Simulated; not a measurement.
G0W0 rungs for SiO2 (P3_221).

Symmetry: P3_221, No. 154, trigonal system. The conventional cell has a = 4.916 Å, b = 4.916 Å, c = 5.408 Å, α = 90.00°, β = 90.00°, γ = 120.00°. Si has 4 O at 1.61 Å nearest. O has 2 Si at 1.61 Å nearest. Farther neighbours and most contacts between anions are not listed.

```
Si O
1.0
     4.91636    0.00000    0.00000
    -2.45818    4.25769    0.00000
     0.00000    0.00000    5.40840
Si O
3 6
Direct
  0.46973 0.00000 0.66667
  0.00000 0.46973 0.33333
  0.53027 0.53027 0.00000
  0.41354 0.26758 0.78558
  0.73242 0.14596 0.45225
  0.85404 0.58646 0.11891
  0.26758 0.41354 0.21442
  0.14596 0.73242 0.54775
  0.58646 0.85404 0.88109
```

The cell and positions come from the Crystallography Open Database and are kept as given unless a step says otherwise.

Runs so far (start PBE, PAW set soft_1 files, 6×6×4 mesh). Times are wall times on 1 × NVIDIA H100 80GB HBM3 (shared by 6 runs) with 3 threads of AMD EPYC 7R13 (Zen 3), shared host, good to a factor of about two.

| bands summed | cutoff (eV) | gap on the mesh (eV) | time |
| --- | --- | --- | --- |
| 126 | 54 | 8.673 | 25 s |
| 312 | 108 | 8.806 | 53 s |

Q: What should the next rung give, with 644 bands and screening to 180 eV, and where is the limit?

The error falls about as one over the bands when the cutoff rises with them. A line through the two highest rungs given predicts 8.853 eV; the run gave 9.002 eV, a miss of 0.149 eV, so the law fails here: the steps don't follow it yet. The two highest rungs put the limit near 9.186 eV, the pair below near 8.897 eV; neither can be trusted until a further rung is run.

Gaps are over the mesh's points; an edge off the mesh would be missed. Limits: not at the basis limit.

[Paths, hosts, dates, memory and timing lines, banners, echoed tables and standing remarks are left out of the program output.]

[Logs are printed without paths, hosts, clocks, repeated set-up lines and the standing remarks that a program may print on its own settings, such as how far it seeks lower states.]

[Runs of the session that timed out or met a known fault of the program may be left out.]

[Cells called generated may have been cut or substituted from an entry of the Crystallography Open Database or the Materials Project.]

[Hosts, paths, dates, database ids (printed as entryN), source tags and the programs' standing remarks are cut or masked in the printed files.]
